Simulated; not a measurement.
## The substitutional impurity Y_Mg in MgF2 (P4_2/mnm) at charge −1

Aim: the structure, spin and electronic states of Y_Mg in MgF2 (P4_2/mnm) with charge −1. The model is a cell of 72 host atoms with 1 Mg taken out and 1 Y put in.

Main program and level: unnamed code; plane-wave PAW DFT, PBEsol; relaxation and single points of a defect supercell at fixed charge in a uniform background.

**1. The starting structure**

The cell holds 72 atoms: 23 Mg, 48 F and 1 Y. Cell: a = 9.279 Å, b = 9.279 Å, c = 9.191 Å, α = 90.0°, β = 90.0°, γ = 90.0°. It derives from MgF2 (space group P4_2/mnm). Nearest the centre at fractional (0.500, 0.500, 0.667): Y68 at 0.00 Å, F15 at 1.99 Å, F71 at 1.99 Å, F28 at 2.00 Å, F54 at 2.00 Å, F34 at 2.00 Å, F48 at 2.00 Å, Mg62 at 3.06 Å. The cell carries charge −1.

As a file:

```xyz
72
Lattice="9.2787 0.0000 0.0000 0.0000 9.2787 0.0000 0.0000 0.0000 9.1909" Properties=species:S:1:pos:R:3 pbc="T T T"
Mg    2.3197    2.3197    1.5318
Mg    0.0000    0.0000    0.0000
F     3.2315    3.2315    0.0000
F     3.7276    0.9118    1.5318
F     1.4079    1.4079    0.0000
F     0.9118    3.7276    1.5318
Mg    2.3197    2.3197    4.5955
Mg    0.0000    0.0000    3.0636
F     3.2315    3.2315    3.0636
F     3.7276    0.9118    4.5955
F     1.4079    1.4079    3.0636
F     0.9118    3.7276    4.5955
Mg    2.3197    2.3197    7.6591
Mg    0.0000    0.0000    6.1273
F     3.2315    3.2315    6.1273
F     3.7276    0.9118    7.6591
F     1.4079    1.4079    6.1273
F     0.9118    3.7276    7.6591
Mg    2.3197    6.9591    1.5318
Mg    0.0000    4.6394    0.0000
F     3.2315    7.8709    0.0000
F     3.7276    5.5512    1.5318
F     1.4079    6.0472    0.0000
F     0.9118    8.3669    1.5318
Mg    2.3197    6.9591    4.5955
Mg    0.0000    4.6394    3.0636
F     3.2315    7.8709    3.0636
F     3.7276    5.5512    4.5955
F     1.4079    6.0472    3.0636
F     0.9118    8.3669    4.5955
Mg    2.3197    6.9591    7.6591
Mg    0.0000    4.6394    6.1273
F     3.2315    7.8709    6.1273
F     3.7276    5.5512    7.6591
F     1.4079    6.0472    6.1273
F     0.9118    8.3669    7.6591
Mg    6.9591    2.3197    1.5318
Mg    4.6394    0.0000    0.0000
F     7.8709    3.2315    0.0000
F     8.3669    0.9118    1.5318
F     6.0472    1.4079    0.0000
F     5.5512    3.7276    1.5318
Mg    6.9591    2.3197    4.5955
Mg    4.6394    0.0000    3.0636
F     7.8709    3.2315    3.0636
F     8.3669    0.9118    4.5955
F     6.0472    1.4079    3.0636
F     5.5512    3.7276    4.5955
Mg    6.9591    2.3197    7.6591
Mg    4.6394    0.0000    6.1273
F     7.8709    3.2315    6.1273
F     8.3669    0.9118    7.6591
F     6.0472    1.4079    6.1273
F     5.5512    3.7276    7.6591
Mg    6.9591    6.9591    1.5318
Mg    4.6394    4.6394    0.0000
F     7.8709    7.8709    0.0000
F     8.3669    5.5512    1.5318
F     6.0472    6.0472    0.0000
F     5.5512    8.3669    1.5318
Mg    6.9591    6.9591    4.5955
Mg    4.6394    4.6394    3.0636
F     7.8709    7.8709    3.0636
F     8.3669    5.5512    4.5955
F     6.0472    6.0472    3.0636
F     5.5512    8.3669    4.5955
Mg    6.9591    6.9591    7.6591
Y     4.6394    4.6394    6.1273
F     7.8709    7.8709    6.1273
F     8.3669    5.5512    7.6591
F     6.0472    6.0472    6.1273
F     5.5512    8.3669    7.6591
```

Known beforehand: the electronic dielectric constant, (2.03, 2.03, 2.06), and the static one, (5.73, 5.73, 4.84), from a response run on this crystal (DFPT, PBEsol) at that run's own cell.

The cell's shortest repeat is 9.2 Å.

**2. Geometry, PBEsol**

Each atom starts 0.05 Å or so off its site in a random direction: a symmetric start keeps its symmetry, and would miss off-centre moves and Jahn–Teller distortions. Forces are taken at one point at (¼, ¼, ¼). The cell holds 1 electron more than the neutral one, with a uniform background that keeps it neutral on the whole.

Input file qm1.relax/input.yaml:

```yaml
crystal:
  lattice:
    - [4.63936861, 0.0, 0.0]
    - [0.0, 4.63936861, 0.0]
    - [0.0, 0.0, 3.06364118]
  atoms:
    - { symbol: Mg, position: [0.5, 0.5, 0.5] }
    - { symbol: Mg, position: [0.0, 0.0, 0.0] }
    - { symbol: F, position: [0.69653738, 0.69653738, 0.0] }
    - { symbol: F, position: [0.80346262, 0.19653738, 0.5] }
    - { symbol: F, position: [0.30346262, 0.30346262, 0.0] }
    - { symbol: F, position: [0.19653738, 0.80346262, 0.5] }
  supercell: [2, 2, 3]
  defects: [{ substitution: { at: 67, symbol: "Y" } }]
total_charge: -1
basis:
  ecutwfc: 420
  xc_grid: 2
hamiltonian:
  xc: pbesol
  pseudopotentials: { kind: paw, paw: { folder: soft_1 }, xc_functional: pbe }
kpoints:
  mp_grid: { grid: [1, 1, 1], shift: [0.25, 0.25, 0.25] }
scf:
  occupations: { method: fixed }
  max_iter: 60
output:
  forces: true
  charged_corrections: { epsilon: [2.03, 2.03, 2.06], static_epsilon: [5.73, 5.73, 4.84] }
relax:
  f_tol: 0.02
  max_steps: 80
  random_displacement: { amplitude: 0.05, seed: 4712 }
checkpoint:
  write: "../qm1.relax.run"
  compress: false
  write_wavefunctions: true
  write_every: 100000
```

Run with:

```console
$ dft run input.yaml --threads 4 --pin off --max-ram 7536MiB --backend cpu --events-out ev --progress --plain --runs-dir out
```

Numbers of over 12 decimals in the logs are rounded to 6 here.

The program printed:

```text
[... repeated set-up lines and file paths are left out, and long positions are rounded to six places ...]
Engine: dft, aarch64-unknown-linux-gnu
Pseudopotentials: kind: paw
Pseudopotential: Mg, paw, valence charge 10, recommended cutoff 420 eV (normal), soft_1/Mg.paw
Pseudopotential: F, paw, valence charge 7, recommended cutoff 420 eV (normal), soft_1/F.paw
Pseudopotential: Y, paw, valence charge 11, recommended cutoff 420 eV (normal), soft_1/Y.paw
Functional definition: PBEsol
  exchange = pbesol_x
  correlation = pbesol_c
Crystal: 72 atoms, lattice volume = 791.292 Å³
Basis set: ecut = 420 eV, 15483 PW (Γ), exchange–correlation on 128×128×128 points (8 copies of the dense FFT grid, shifted against one another)
Bands: 361, of which v1, the nominal top of the filled ones, is band 289 counted from 1 (288 counted from 0)
Symmetry: 1 space group operations
k-points: 1
Non-local potential: Mg, projectors of the file, l = 0: 3, l = 1: 2, l = 2: 1
Non-local potential: F, projectors of the file, l = 0: 2, l = 1: 2, l = 2: 1
Non-local potential: Y, projectors of the file, l = 0: 3, l = 1: 2, l = 2: 2, l = 3: 1
PAW form: soft (Blöchl's): semilocal exchange-correlation on the pseudo side does not see the compensation charge
PAW frozen core: Mg, regenerated for the run's functional, and the local potential with it (the file was generated under x = pbe(κ = 0.804, μ = 0.219515), c = pbe(β = 0.066725))
PAW frozen core: F, regenerated for the run's functional, and the local potential with it (the file was generated under x = pbe(κ = 0.804, μ = 0.219515), c = pbe(β = 0.066725))
PAW frozen core: Y, regenerated for the run's functional, and the local potential with it (the file was generated under x = pbe(κ = 0.804, μ = 0.219515), c = pbe(β = 0.066725))
PAW one-centre angular grid: Mg, 110 points (default); XC on 64 Gauss nodes
PAW one-centre angular grid: F, 110 points (default); XC on 64 Gauss nodes
PAW one-centre angular grid: Y, 590 points (default); XC on 64 Gauss nodes
Initial density: superposition of atomic densities (chi_scale 0.1, normalization cell, long waves kept (reshape's long-wave potential 0.18 eV rms))
Initial wavefunctions: pseudopotential atomic-orbital guess
Functional: x = pbesol(κ = 0.804, μ = 0.123457), c = pbesol(β = 0.046)
SCF iter   1: F=—  HF=-86328.671147 eV  |F-HF|=—  |Δ(HF+E_count)|=         —  Δρ=1.23e-1  dr2=1.03e2  ethr=3.10e-3  ⟨swp⟩=4.0  Hψ=1069  notcnv=0  defer=70
preconditioner: auto → Resta (q_TF=auto, 2.589 Å⁻¹)  ε∞=3.1  [insulator: Δε(μ)=0.291 eV  Ē_g=17.641 eV  n_scr=250 (ndim 8)  ℏωp=25.7 eV  f_vac=0.002  ε∞_Penn≈3.1]
SCF iter   2: F=—  HF=-86303.891072 eV  |F-HF|=—  |Δ(HF+E_count)|=    2.48e1  Δρ=4.80e-2  dr2=1.62e1  ethr=3.10e-3  ⟨swp⟩=3.0  Hψ=661  notcnv=0  defer=69
SCF iter   3: F=—  HF=-86300.883695 eV  |F-HF|=—  |Δ(HF+E_count)|=    3.01e0  Δρ=2.27e-2  dr2=4.68e0  ethr=2.80e-3  ⟨swp⟩=3.0  Hψ=661  notcnv=0  defer=69
SCF iter   4: F=—  HF=-86299.884873 eV  |F-HF|=—  |Δ(HF+E_count)|=   9.99e-1  Δρ=9.44e-3  dr2=6.08e-1  ethr=8.09e-4  ⟨swp⟩=3.0  Hψ=538  notcnv=0  defer=66
SCF iter   5: F=—  HF=-86299.694612 eV  |F-HF|=—  |Δ(HF+E_count)|=   1.90e-1  Δρ=1.98e-3  dr2=4.76e-2  ethr=1.05e-4  ⟨swp⟩=2.0  Hψ=564  notcnv=0  defer=68
SCF iter   6: F=—  HF=-86299.693348 eV  |F-HF|=—  |Δ(HF+E_count)|=   1.26e-3  Δρ=1.35e-3  dr2=8.73e-3  ethr=8.24e-6  ⟨swp⟩=3.0  Hψ=565  notcnv=0  defer=70
SCF iter   7: F=—  HF=-86299.693890 eV  |F-HF|=—  |Δ(HF+E_count)|=   5.42e-4  Δρ=2.61e-4  dr2=5.26e-4  ethr=1.51e-6  ⟨swp⟩=2.0  Hψ=559  notcnv=0  defer=70
SCF iter   8: F=—  HF=-86299.694161 eV  |F-HF|=—  |Δ(HF+E_count)|=   2.71e-4  Δρ=7.36e-5  dr2=3.71e-5  ethr=9.09e-8  ⟨swp⟩=2.0  Hψ=561  notcnv=0  defer=70
SCF iter   9: F=-86299.694184 eV  HF=-86299.694185 eV  |F-HF|=1.38e-6  |Δ(HF+E_count)|=   2.47e-5  Δρ=3.04e-5  dr2=4.70e-6  ethr=1.73e-9  ⟨swp⟩=4.0  Hψ=1139  notcnv=0
SCF 1 converged in 9 iterations: F = -86299.694184 eV  dr2 = 4.70e-6
  greatest PAW one-centre occupation: 1.000 electrons in one spin orbital (limit 2), on the Mg atom at site 7 (counted from 0), in its partial waves of l = 0
relax step   1: F+E_penalty+E_count = -86299.69418399 eV  Δ(F+E_penalty+E_count) = +0.000e0 eV  max|allowed force component| = 2.971e0 eV/Å  Δτ_max = 0.0000 Å  (9 SCF iters, dr2 threshold 1.00e-5 eV, accepted)
[... the SCF cycles and remarks between the steps are left out from here to the last step ...]
relax step   2: F+E_penalty+E_count = -86301.37406251 eV  Δ(F+E_penalty+E_count) = -1.680e0 eV  max|allowed force component| = 1.136e0 eV/Å  Δτ_max = 0.1311 Å  (6 SCF iters, dr2 threshold 1.00e-4 eV, accepted)
relax step   3: F+E_penalty+E_count = -86302.01385087 eV  Δ(F+E_penalty+E_count) = -6.398e-1 eV  max|allowed force component| = 3.131e-1 eV/Å  Δτ_max = 0.1261 Å  (6 SCF iters, dr2 threshold 8.06e-5 eV, accepted)
relax step   4: F+E_penalty+E_count = -86302.04874337 eV  Δ(F+E_penalty+E_count) = -3.489e-2 eV  max|allowed force component| = 4.869e-2 eV/Å  Δτ_max = 0.0463 Å  (7 SCF iters, dr2 threshold 7.44e-6 eV, accepted)
SCF iter   1: F=—  HF=-86302.058283 eV  |F-HF|=—  |Δ(HF+E_count)|=         —  Δρ=1.81e-3  dr2=6.76e-2  ethr=8.33e-5  ⟨swp⟩=4.0  Hψ=693  notcnv=0  defer=69
SCF iter   2: F=—  HF=-86302.053804 eV  |F-HF|=—  |Δ(HF+E_count)|=   4.48e-3  Δρ=1.13e-3  dr2=2.23e-2  ethr=1.17e-5  ⟨swp⟩=3.0  Hψ=538  notcnv=0  defer=70
SCF iter   3: F=—  HF=-86302.051119 eV  |F-HF|=—  |Δ(HF+E_count)|=   2.68e-3  Δρ=4.67e-4  dr2=8.98e-4  ethr=3.86e-6  ⟨swp⟩=2.0  Hψ=445  notcnv=0  defer=70
SCF iter   4: F=—  HF=-86302.051001 eV  |F-HF|=—  |Δ(HF+E_count)|=   1.18e-4  Δρ=1.10e-4  dr2=2.11e-4  ethr=1.55e-7  ⟨swp⟩=2.0  Hψ=563  notcnv=0  defer=68
SCF iter   5: F=—  HF=-86302.050959 eV  |F-HF|=—  |Δ(HF+E_count)|=   4.19e-5  Δρ=3.17e-5  dr2=1.10e-5  ethr=3.65e-8  ⟨swp⟩=2.0  Hψ=491  notcnv=0  defer=66
SCF iter   6: F=—  HF=-86302.053004 eV  |F-HF|=—  |Δ(HF+E_count)|=   2.05e-3  Δρ=1.71e-5  dr2=5.98e-6  ethr=1.90e-9  ⟨swp⟩=2.0  Hψ=561  notcnv=0  defer=66
SCF iter   7: F=—  HF=-86302.053004 eV  |F-HF|=—  |Δ(HF+E_count)|=   5.30e-7  Δρ=4.93e-6  dr2=3.42e-7  ethr=1.03e-9  ⟨swp⟩=2.0  Hψ=443  notcnv=0  defer=66
SCF iter   8: F=-86302.053004 eV  HF=-86302.053004 eV  |F-HF|=2.17e-8  |Δ(HF+E_count)|=   1.82e-8  Δρ=2.11e-6  dr2=3.24e-8  ethr=1.73e-11  ⟨swp⟩=4.0  Hψ=1137  notcnv=0
SCF 5 converged in 8 iterations: F = -86302.053004 eV  dr2 = 3.24e-8
relax step   5: F+E_penalty+E_count = -86302.05300388 eV  Δ(F+E_penalty+E_count) = -4.261e-3 eV  max|allowed force component| = 1.600e-2 eV/Å  Δτ_max = 0.0236 Å  (8 SCF iters, accepted)
NSCF: frozen V_eff on 1 k-points
the band table was solved once a step of the walk had ended and its energy, with any forces and stress, was formed, with the checks that follow a solve (1475 applications of the Hamiltonian). They found nothing against the state; [...]
SCF converged after 8 iterations
Free energy (F): -86302.053004 eV
Harris-Foulkes:  -86302.053004 eV  (|F-HF|=2.17e-8)
Internal energy: -86302.053004 eV  (E = F + TS)
E sigma→0 (E₀):  -86302.053004 eV
Fermi energy:    9.770090 eV
--- Per-component energies (eV) ---
  E_band       = -9550.916552
  E_kinetic    = 11521.847377
  E_local      = -65239.786015  (includes V_loc(G=0)·N_el)
  E_nonlocal   = 8723.079458
  E_hartree    = 22851.621120
  E_xc         = -4472.689713
  E_vxc        = -5753.785007  (∫ρ·V_xc dr)
  E_paw        = -18947.499777  (= ΣΔE_a)
  E_vpaw       = -4505.557010  (= ΣTr[D̂ρ^β])
  E_aug_tail   = 0.029335  (compensation charges beyond the density's cutoff)
  E_ewald      = -40742.194643
  E_core_change = 3.539854  (= ΣΔE_core)
  E_smearing   = -0.000000  (= −TS)
  E_closure    = -0.000000  (closes the sum)
  E_deformation_potential = -13.197394  (in the stress; not in F)
  Σ components = -86302.053004   (vs F -86302.053004, Δ=0.00e0)
--- Forces (eV/Å), atoms counted from 1 ---
  atom   1  Mg     0.00485734     0.00268440     0.00004817
  atom   2  Mg     0.00084878     0.00091669    -0.00242363
  [... 12 atoms left out ...]
  atom  15  F      0.00455663     0.00135815    -0.00555678
  [... 12 atoms left out ...]
  atom  28  F     -0.00529567     0.00151341    -0.00143111
  [... 5 atoms left out ...]
  atom  34  F     -0.00242144     0.00720231     0.00584858
  atom  35  F     -0.00964659    -0.00389317    -0.00088626
  [... 12 atoms left out ...]
  atom  48  F      0.00336649    -0.00777598    -0.00588216
  [... 5 atoms left out ...]
  atom  54  F      0.00691129    -0.00367325     0.00346004
  [... 1 atom left out ...]
  atom  56  Mg    -0.00326511    -0.00257510    -0.00206644
  [... 5 atoms left out ...]
  atom  62  Mg     0.00321020     0.00165919    -0.00017327
  [... 5 atoms left out ...]
  atom  68  Y     -0.00154052     0.00035418    -0.00082538
  [... 2 atoms left out ...]
  atom  71  F     -0.00652381    -0.00178577     0.00666633
  [... 1 atom left out ...]
  max |Σ_I F_I| component: 8.45e-6 eV/Å
--- Charged-cell corrections in eV (Makov–Payne, q = -1.000 e, ε = [5.730, 5.730, 4.840]) ---
  F (periodic)     = -86302.053004  (uncorrected; the corrections below are reported, never added to it)
  E_corr1          = +0.406973  (monopole, q²α_M/2ε̄L, of the cell on which ε is isotropic)
  F Makov-Payne    = -86301.646031  (F + E_corr1; no measured alignment; for a localised charge, not one spread in a band: unchecked)
  no potential alignment in this run, which stands beside a crystal: run the host's input off dft write-host-input, and read the two finished runs by dft place-levels (neither reads a slab, a wire or a sheet, whose cell leaves a vacuum)
--- Band table (eV) ---
  k-point 0: bands = ["-67.9982", "-67.9970", "-67.9946", "-67.9935", [... 353 left out ...] "17.9800", "17.9847", "18.0144", "18.0342"]
--- Relaxed structure (5 steps of the walk, 5 accepted, 0 SCFs on fresh bases) ---
  F+E_penalty+E_count = -86302.05300388 eV   max|allowed force component| = 1.600e-2 eV/Å
  atoms:
    - { symbol: Mg, position: [0.249746, 0.251275, 0.166725] }
    - { symbol: Mg, position: [-0.000696, 0.001009, 0.001519] }
    [... 12 atoms left out ...]
    - { symbol: F, position: [0.335037, 0.339279, 0.666833] }
    [... 12 atoms left out ...]
    - { symbol: F, position: [0.397681, 0.600998, 0.474988] }
    [... 5 atoms left out ...]
    - { symbol: F, position: [0.397625, 0.600909, 0.858547] }
    - { symbol: F, position: [0.150618, 0.653211, 0.666826] }
    [... 12 atoms left out ...]
    - { symbol: F, position: [0.600929, 0.401081, 0.475070] }
    [... 5 atoms left out ...]
    - { symbol: F, position: [0.600927, 0.401077, 0.858599] }
    [... 1 atom left out ...]
    - { symbol: Mg, position: [0.499351, 0.501060, 0.012429] }
    [... 5 atoms left out ...]
    - { symbol: Mg, position: [0.499264, 0.500979, 0.321207] }
    [... 5 atoms left out ...]
    - { symbol: Y, position: [0.499348, 0.501059, 0.666807] }
    [... 2 atoms left out ...]
    - { symbol: F, position: [0.663731, 0.662744, 0.666733] }
    [... 1 atom left out ...]
```

The job ended after 67 s (4 threads of Arm Neoverse V2, shared host; peak memory 1.8 GiB).

Step by step:

| step | energy less that of the first step (eV) | largest force component (eV/Å) |
| --- | --- | --- |
| 1 | 0.0000 | 2.9710 |
| 2 | -1.6799 | 1.1360 |
| 3 | -2.3197 | 0.3131 |
| 4 | -2.3546 | 0.0487 |
| 5 | -2.3588 | 0.0160 |

The atoms that moved most (Å, from the sites as typed, ahead of the random displacement, the mean shift of all atoms taken out):

| atom | dx | dy | dz | length |
| --- | --- | --- | --- | --- |
| F28 | -0.031 | 0.016 | -0.231 | 0.234 |
| F54 | 0.031 | -0.015 | 0.231 | 0.234 |
| F34 | -0.032 | 0.015 | 0.231 | 0.233 |
| F48 | 0.031 | -0.015 | -0.230 | 0.233 |
| F71 | 0.118 | 0.093 | -0.001 | 0.150 |
| F15 | -0.116 | -0.093 | 0.000 | 0.149 |
| Mg56 | 0.000 | 0.000 | 0.113 | 0.113 |
| Mg62 | 0.000 | 0.000 | -0.113 | 0.113 |

The largest force component ends at 0.0160 eV/Å, within the tolerance of 0.02 eV/Å. The energy fell by 2.36 eV, counted from the randomly displaced start.

Neighbours of Y68 at the end:

| atom | distance (Å) |
| --- | --- |
| F71 | 2.139 |
| F15 | 2.140 |
| F48 | 2.203 |
| F34 | 2.203 |
| F54 | 2.204 |
| F28 | 2.204 |
| Mg62 | 3.176 |
| Mg56 | 3.177 |

(Part 1 of 2 ends here.)

[Logs are printed without paths, hosts, clocks, repeated set-up lines and the standing remarks that a program may print on its own settings, such as how far it seeks lower states.]

[Hosts, paths, dates, database ids (printed as entryN), source tags and the programs' standing remarks are cut or masked in the printed files.]

[A defect's name tells the site on which it was built; relaxed atoms can leave that site.]

[For some hosts the program warned that the k-mesh of the response run may be too coarse for force constants and the static dielectric constant; such warnings are not shown here.]
